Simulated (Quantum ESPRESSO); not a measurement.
# NiPS3: which magnetic order is lowest

A self-consistent run ends on one state, which hangs on the start. Several orders of NiPS3 are started in Quantum ESPRESSO and their energies compared.

Calculated with Quantum ESPRESSO 7.5; PBE with U = 6 eV on Ni d (ortho-atomic projectors); plane waves with GBRV 1.5 PBE potentials, no spin-orbit coupling.

**What experiment says.**

For NiPS3, monoclinic layered honeycomb (bulk crystal), “Spin wave Hamiltonian and anomalous scattering in NiPS3” (2023, arxiv:2302.07242) quotes earlier work: moment (static ordered moment per Ni) 1.05 μB [Literature value quoted in discussion; moment reduced by quantum fluctuations].

## Step 1: The starting structure

It takes space group C2/m (No. 12, monoclinic). Conventional cell: a = 5.820 Å, b = 10.084 Å, c = 6.896 Å, α = 90.00°, β = 106.22°, γ = 90.00°. Nearest to Ni lie 6 S at 2.43 to 2.44 Å. Nearest to P lie 3 S at 2.06 Å and 1 P at 2.18 Å. S has 1 P at 2.06 Å and 2 Ni at 2.43 to 2.44 Å nearest. Nearest to S lie 1 P at 2.06 Å and 2 Ni at 2.44 Å. Farther neighbours and most contacts between anions are not listed.

The cell comes from Materials Project 2023-11-01, a database of computed structures, and need not be the stable phase.

## Step 2: Run 1, typed as ferro ++

The signs are those of the starting moments on the seeded atoms, the atoms that are given a moment.

The input, pw.in:

```
&CONTROL
  calculation = 'scf'
  prefix = 'pwscf'
  outdir = './tmp'
  pseudo_dir = './pseudo'
  disk_io = 'nowf'
/
&SYSTEM
  ibrav = 0
  celldm(1) = 8
  nat = 10
  ntyp = 3
  ecutwfc = 40
  ecutrho = 280
  nbnd = 57
  occupations = 'smearing'
  smearing = 'fd'
  degauss = 0.00146997
  nspin = 2
  starting_magnetization(1) = 0.1111
  starting_magnetization(2) = 0
  starting_magnetization(3) = 0
/
&ELECTRONS
  conv_thr = 2d-08
  electron_maxstep = 150
  mixing_beta = 0.3
/
ATOMIC_SPECIES
Ni     58.6934 ni_pbe_v1.4.uspp.F.UPF
P      30.9738 p_pbe_v1.5.uspp.F.UPF
S      32.0600 s_pbe_v1.4.uspp.F.UPF
CELL_PARAMETERS alat
   0.6873347292854   -1.1910048505765    0.0000000000000
   0.6873347292854    1.1910048505765    0.0000000000000
  -0.4550299881378    0.0000000000000    1.5640861566726
ATOMIC_POSITIONS crystal
Ni      0.3331320000    0.6668680000    0.0000000000
Ni      0.6668680000    0.3331320000    0.0000000000
P       0.0552140000    0.0552140000    0.1648810000
P       0.9447860000    0.9447860000    0.8351190000
S       0.0762910000    0.4220480000    0.2292310000
S       0.5779520000    0.9237090000    0.7707690000
S       0.2695210000    0.2695210000    0.7706540000
S       0.7304790000    0.7304790000    0.2293460000
S       0.4220480000    0.0762910000    0.2292310000
S       0.9237090000    0.5779520000    0.7707690000
K_POINTS automatic
6 6 4 0 0 0
HUBBARD {ortho-atomic}
U Ni-3d 6.0000
```

Run with:

```bash
OMP_NUM_THREADS=1 mpirun -n 8 pw.x -nk 8 -in pw.in > pw.out
```

What it wrote:

```text
Program PWSCF v.7.5 starts

     Message from routine setup:
     using ibrav=0 with symmetry is DISCOURAGED, use correct ibrav instead

     K-points division:     npool     =       8
     Subspace diagonalization in iterative solution of the eigenvalue problem:

     G-vector sticks info
     --------------------
     sticks:   dense  smooth     PW     G-vecs:    dense   smooth      PW
     Sum        2347    1345    421               103791    44835    7719

     Using Slab Decomposition

     bravais-lattice index     =            0
     lattice parameter (alat)  =       8.0000  a.u.
     unit-cell volume          =    1311.1200 (a.u.)^3
     number of atoms/cell      =           10
     number of atomic types    =            3
     number of electrons       =        82.00
     number of Kohn-Sham states=           57
     kinetic-energy cutoff     =      40.0000  Ry
     charge density cutoff     =     280.0000  Ry
     scf convergence threshold =      2.0E-08
     mixing beta               =       0.3000
     number of iterations used =            8  plain     mixing
     Exchange-correlation=  SLA  PW   PBX  PBC
                           (   1   4   3   4   0   0   0)
     Hubbard projectors: ortho-atomic
     Hubbard parameters of DFT+U (Dudarev formulation) in eV:
     U(Ni-3d) =  6.0000

     Internal variables: lda_plus_u =T, lda_plus_u_kind = 0

     Internal variables: orbital_resolved =F, hub_pot_fix =F, apply_U = F

     celldm(1)=   8.000000  celldm(2)=   0.000000  celldm(3)=   0.000000
     celldm(4)=   0.000000  celldm(5)=   0.000000  celldm(6)=   0.000000

     crystal axes: (cart. coord. in units of alat)
               a(1) = (   0.687335  -1.191005   0.000000 )
               a(2) = (   0.687335   1.191005   0.000000 )
               a(3) = (  -0.455030   0.000000   1.564086 )

     reciprocal axes: (cart. coord. in units 2 pi/alat)
               b(1) = (  0.727448 -0.419814  0.211632 )
               b(2) = (  0.727448  0.419814  0.211632 )
               b(3) = ( -0.000000  0.000000  0.639351 )

     PseudoPot. # 1 for Ni read from file:
     ni_pbe_v1.4.uspp.F.UPF
     Pseudo is Ultrasoft + core correction, Zval = 18.0
     Generated by new atomic code, or converted to UPF format
     Using radial grid of  865 points,  6 beta functions with:
                l(1) =   0
                l(2) =   0
                l(3) =   1
                l(4) =   1
                l(5) =   2
                l(6) =   2
     Q(r) pseudized with 10 coefficients,  rinner =    0.980   0.980   0.980
                                                       0.980   0.980

     PseudoPot. # 2 for P  read from file:
     p_pbe_v1.5.uspp.F.UPF
     Pseudo is Ultrasoft + core correction, Zval =  5.0
     Generated by new atomic code, or converted to UPF format
     Using radial grid of  903 points,  6 beta functions with:
                l(1) =   0
                l(2) =   0
                l(3) =   1
                l(4) =   1
                l(5) =   2
                l(6) =   2
     Q(r) pseudized with  8 coefficients,  rinner =    1.300   1.300   1.300
                                                       1.300   1.300

     PseudoPot. # 3 for S  read from file:
     s_pbe_v1.4.uspp.F.UPF
     Pseudo is Ultrasoft + core correction, Zval =  6.0
     Generated by new atomic code, or converted to UPF format
     Using radial grid of  907 points,  6 beta functions with:
                l(1) =   0
                l(2) =   0
                l(3) =   1
                l(4) =   1
                l(5) =   2
                l(6) =   2
     Q(r) pseudized with  8 coefficients,  rinner =    1.300   1.300   1.300
                                                       1.300   1.300

     atomic species   valence    mass     pseudopotential
     Ni               18.00    58.69340     Ni( 1.00)
     P                 5.00    30.97380     P ( 1.00)
     S                 6.00    32.06000     S ( 1.00)

     Starting magnetic structure
     atomic species   magnetization
     Ni              0.111
     P               0.000
     S               0.000

      4 Sym. Ops., with inversion, found

   Cartesian axes

     site n.     atom                  positions (alat units)
         1        Ni     tau(   1) = (   0.6873347   0.3974812   0.0000000  )
         2        Ni     tau(   2) = (   0.6873347  -0.3974812   0.0000000  )
         3        P      tau(   3) = (   0.0008752   0.0000000   0.2578881  )
         4        P      tau(   4) = (   0.9187643  -0.0000000   1.3061981  )
         5        S      tau(   5) = (   0.2382187   0.4117983   0.3585370  )
         6        S      tau(   6) = (   0.6814207   0.4117983   1.2055491  )
         7        S      tau(   7) = (   0.0198316  -0.0000000   1.2053693  )
         8        S      tau(   8) = (   0.8998079  -0.0000000   0.3587169  )
         9        S      tau(   9) = (   0.2382187  -0.4117983   0.3585370  )
        10        S      tau(  10) = (   0.6814207  -0.4117983   1.2055491  )

     number of k points=    47  Fermi-Dirac smearing, width (Ry)=  0.0015
                       cart. coord. in units 2pi/alat
        k(    1) = (   0.0000000   0.0000000   0.0000000), wk =   0.0069444
        k(    2) = (   0.0000000   0.0000000   0.1598377), wk =   0.0138889
        k(    3) = (   0.0000000   0.0000000  -0.3196755), wk =   0.0069444
        k(    4) = (   0.1212413   0.0699689   0.0352720), wk =   0.0277778
        k(    5) = (   0.1212413   0.0699689   0.1951097), wk =   0.0277778
        [... 42 further k-points ...]

     Dense  grid:   103791 G-vectors     FFT dimensions: (  60,  60,  72)

     Smooth grid:    44835 G-vectors     FFT dimensions: (  45,  45,  54)

     Check: negative core charge=   -0.000004
     Generating pointlists ...
     new r_m :   0.2371 (alat units)  1.8970 (a.u.) for type    1
     new r_m :   0.2004 (alat units)  1.6033 (a.u.) for type    2
     new r_m :   0.2004 (alat units)  1.6033 (a.u.) for type    3

     Initial potential from superposition of free atoms

     starting charge      77.9995, renormalised to      82.0000

     STARTING HUBBARD OCCUPATIONS:

     =================== HUBBARD OCCUPATIONS ===================
     ------------------------ ATOM    1 ------------------------
     Tr[ns(  1)] (up, down, total) =   5.00000  3.00000  8.00000
     Atomic magnetic moment for atom   1 =   2.00000
     [... lines left out ...]
     ------------------------ ATOM    2 ------------------------
     Tr[ns(  2)] (up, down, total) =   5.00000  3.00000  8.00000
     Atomic magnetic moment for atom   2 =   2.00000
     [... lines left out ...]
     Number of occupied Hubbard levels =   16.0000

     Atomic wfc used for Hubbard projectors are orthogonalized

     Starting wfcs are   58 randomized atomic wfcs

     Self-consistent Calculation

     iteration #  1     ecut=    40.00 Ry     beta= 0.30
     Davidson diagonalization with overlap
     ethr =  1.00E-02,  avg # of iterations =  5.7

     =================== HUBBARD OCCUPATIONS ===================
     ------------------------ ATOM    1 ------------------------
     Tr[ns(  1)] (up, down, total) =   4.40528  0.88907  5.29436
     Atomic magnetic moment for atom   1 =   3.51621
     [... lines left out ...]
     ------------------------ ATOM    2 ------------------------
     Tr[ns(  2)] (up, down, total) =   4.40528  0.88907  5.29436
     Atomic magnetic moment for atom   2 =   3.51621
     [... lines left out ...]
     Number of occupied Hubbard levels =   10.5887

     total energy              =    -852.96767421 Ry
     estimated scf accuracy    <      26.31025147 Ry

     total magnetization       =     7.20 Bohr mag/cell
     absolute magnetization    =     7.60 Bohr mag/cell

     iteration #  2     ecut=    40.00 Ry     beta= 0.30
     Davidson diagonalization with overlap
     ethr =  1.00E-02,  avg # of iterations =  3.0

     total energy              =    -860.32427359 Ry
     estimated scf accuracy    <      26.25729925 Ry

     total magnetization       =     0.38 Bohr mag/cell
     absolute magnetization    =     0.43 Bohr mag/cell

     iteration #  3     ecut=    40.00 Ry     beta= 0.30
     Davidson diagonalization with overlap
     ethr =  1.00E-02,  avg # of iterations =  2.0

     total energy              =    -861.28512578 Ry
     estimated scf accuracy    <       3.48051921 Ry

     total magnetization       =     3.11 Bohr mag/cell
     absolute magnetization    =     3.16 Bohr mag/cell

     [... further iterations left out ...]

     iteration # 17     ecut=    40.00 Ry     beta= 0.30
     Davidson diagonalization with overlap
     ethr =  4.13E-10,  avg # of iterations =  2.1

     total energy              =    -862.07897513 Ry
     estimated scf accuracy    <       0.00000013 Ry

     total magnetization       =     4.00 Bohr mag/cell
     absolute magnetization    =     4.15 Bohr mag/cell

     iteration # 18     ecut=    40.00 Ry     beta= 0.30
     Davidson diagonalization with overlap
     ethr =  1.57E-10,  avg # of iterations =  2.1

     total energy              =    -862.07897545 Ry
     estimated scf accuracy    <       0.00000024 Ry

     total magnetization       =     4.00 Bohr mag/cell
     absolute magnetization    =     4.15 Bohr mag/cell

     iteration # 19     ecut=    40.00 Ry     beta= 0.30
     Davidson diagonalization with overlap
     ethr =  1.57E-10,  avg # of iterations =  2.0

     total energy              =    -862.07897572 Ry
     estimated scf accuracy    <       0.00000003 Ry

     total magnetization       =     4.00 Bohr mag/cell
     absolute magnetization    =     4.15 Bohr mag/cell

     iteration # 20     ecut=    40.00 Ry     beta= 0.30
     Davidson diagonalization with overlap
     ethr =  3.75E-11,  avg # of iterations =  1.8

     Magnetic moment per site  (integrated on atomic sphere of radius R)
     atom   1 (R=0.237)  charge= 16.3420  magn=  1.5360
     atom   2 (R=0.237)  charge= 16.3420  magn=  1.5360
     atom   3 (R=0.200)  charge=  2.0840  magn=  0.0159
     atom   4 (R=0.200)  charge=  2.0840  magn=  0.0159
     atom   5 (R=0.200)  charge=  3.0798  magn=  0.0766
     atom   6 (R=0.200)  charge=  3.0798  magn=  0.0766
     atom   7 (R=0.200)  charge=  3.0799  magn=  0.0769
     atom   8 (R=0.200)  charge=  3.0799  magn=  0.0769
     atom   9 (R=0.200)  charge=  3.0798  magn=  0.0766
     atom  10 (R=0.200)  charge=  3.0798  magn=  0.0766

     End of self-consistent calculation

     =================== HUBBARD OCCUPATIONS ===================
     ------------------------ ATOM    1 ------------------------
     Tr[ns(  1)] (up, down, total) =   4.95305  3.42896  8.38200
     Atomic magnetic moment for atom   1 =   1.52409
     [... lines left out ...]
     ------------------------ ATOM    2 ------------------------
     Tr[ns(  2)] (up, down, total) =   4.95305  3.42896  8.38200
     Atomic magnetic moment for atom   2 =   1.52409
     [... lines left out ...]
     Number of occupied Hubbard levels =   16.7640

     [... lines left out ...]
     the Fermi energy is     7.1026 ev

!    total energy              =    -862.07897586 Ry
     estimated scf accuracy    <          8.7E-10 Ry
     smearing contrib. (-TS)   =      -0.00000000 Ry
     internal energy E=F+TS    =    -862.07897586 Ry

     The total energy is F=E-TS. E is the sum of the following terms:
     one-electron contribution =    -814.60783113 Ry
     hartree contribution      =     438.14546809 Ry
     xc contribution           =    -133.87957687 Ry
     ewald contribution        =    -351.94062086 Ry
     Hubbard energy            =       0.20358490 Ry

     total magnetization       =     4.00 Bohr mag/cell
     absolute magnetization    =     4.15 Bohr mag/cell

     convergence has been achieved in  20 iterations

=------------------------------------------------------------------------------=
   JOB DONE.
=------------------------------------------------------------------------------=
```

The job ended after 2.2 min (8 MPI ranks of Intel Xeon 6975P-C (Granite Rapids), shared host; peak memory 2 GiB).

Spin moment in the atom's sphere by atom:

| atom | spin moment in the atom's sphere (μB) |
| --- | --- |
| Ni1 | 1.54 |
| Ni2 | 1.54 |
| P3 | 0.02 |
| P4 | 0.02 |
| S5 | 0.08 |
| S6 | 0.08 |
| S7 | 0.08 |
| S8 | 0.08 |
| S9 | 0.08 |
| S10 | 0.08 |

Read from the output:

```
smearing term TS       : 1.44e-14 eV
magnetization          : 4 μB
absolute magnetization : 4.151 μB
final state            : ferromagnetic
```

Spin density in the ac plane of the conventional cell at fractional y = 0.000, with atoms of P and S within 0.2 Å of it.

Ten even steps from '0' (-0.33 × 1e-2 e/Å³) to '9' (4.70 × 1e-2 e/Å³), each cell a mean:
```
1111110000000011
1113653100001111
0026996200011111
0013555211112211
2123422111112343
2243000001112333
1222000001111111
1111000000001111
0100000000000000
1100000000000111
1111110000001111
2222111000001332
3432211101002432
2332211113354211
1111110014766300
1111100013797310
1110000001243111
1100000000011001
```
Columns run along a (5.8 Å), rows up along c (6.9 Å), edges of the conventional cell, whose origin can differ from the input's. Atoms in or near the plane, at fractional coordinates: P at (0.06, 0.16), P at (0.94, 0.84), S at (0.27, 0.77), S at (0.73, 0.23).

Valence density in the ac plane of the conventional cell at fractional y = 0.000, with atoms of P and S within 0.2 Å of it. It is the smooth field of the valence electrons, not physical close to the nuclei.

Ten even steps from '0' (0.0 e/Å³) to '9' (1.2 e/Å³), each cell a mean:
```
6421121100000146
4533554200001344
3667787310002449
5797767200013434
5686775100012434
2368863000001222
0134420000000000
0011100000000000
0000000000000000
0000000000000000
0000000000012210
1110000000257531
3332100002687853
4343100014776876
5733100015766876
4432100014786554
6531000012332235
7521000011111136
```
Columns run along a (5.8 Å), rows up along c (6.9 Å), edges of the conventional cell, whose origin can differ from the input's. Atoms in or near the plane, at fractional coordinates: P at (0.06, 0.16), P at (0.94, 0.84), S at (0.27, 0.77), S at (0.73, 0.23).

(Continued in part 2 of 3.)

[Logs and program files are shortened in this print: banners, set-up blocks, solver, clock and traceback lines can be left out without a mark of their own.]

[Logs are printed without paths, hosts, clocks, repeated set-up lines and the standing remarks that a program may print on its own settings, such as how far it seeks lower states.]

[Hosts, paths, dates, database ids (printed as entryN), source tags and the programs' standing remarks are cut or masked in the printed files.]

[Where a cell is said to come from a database of computed structures, the database is the Materials Project.]
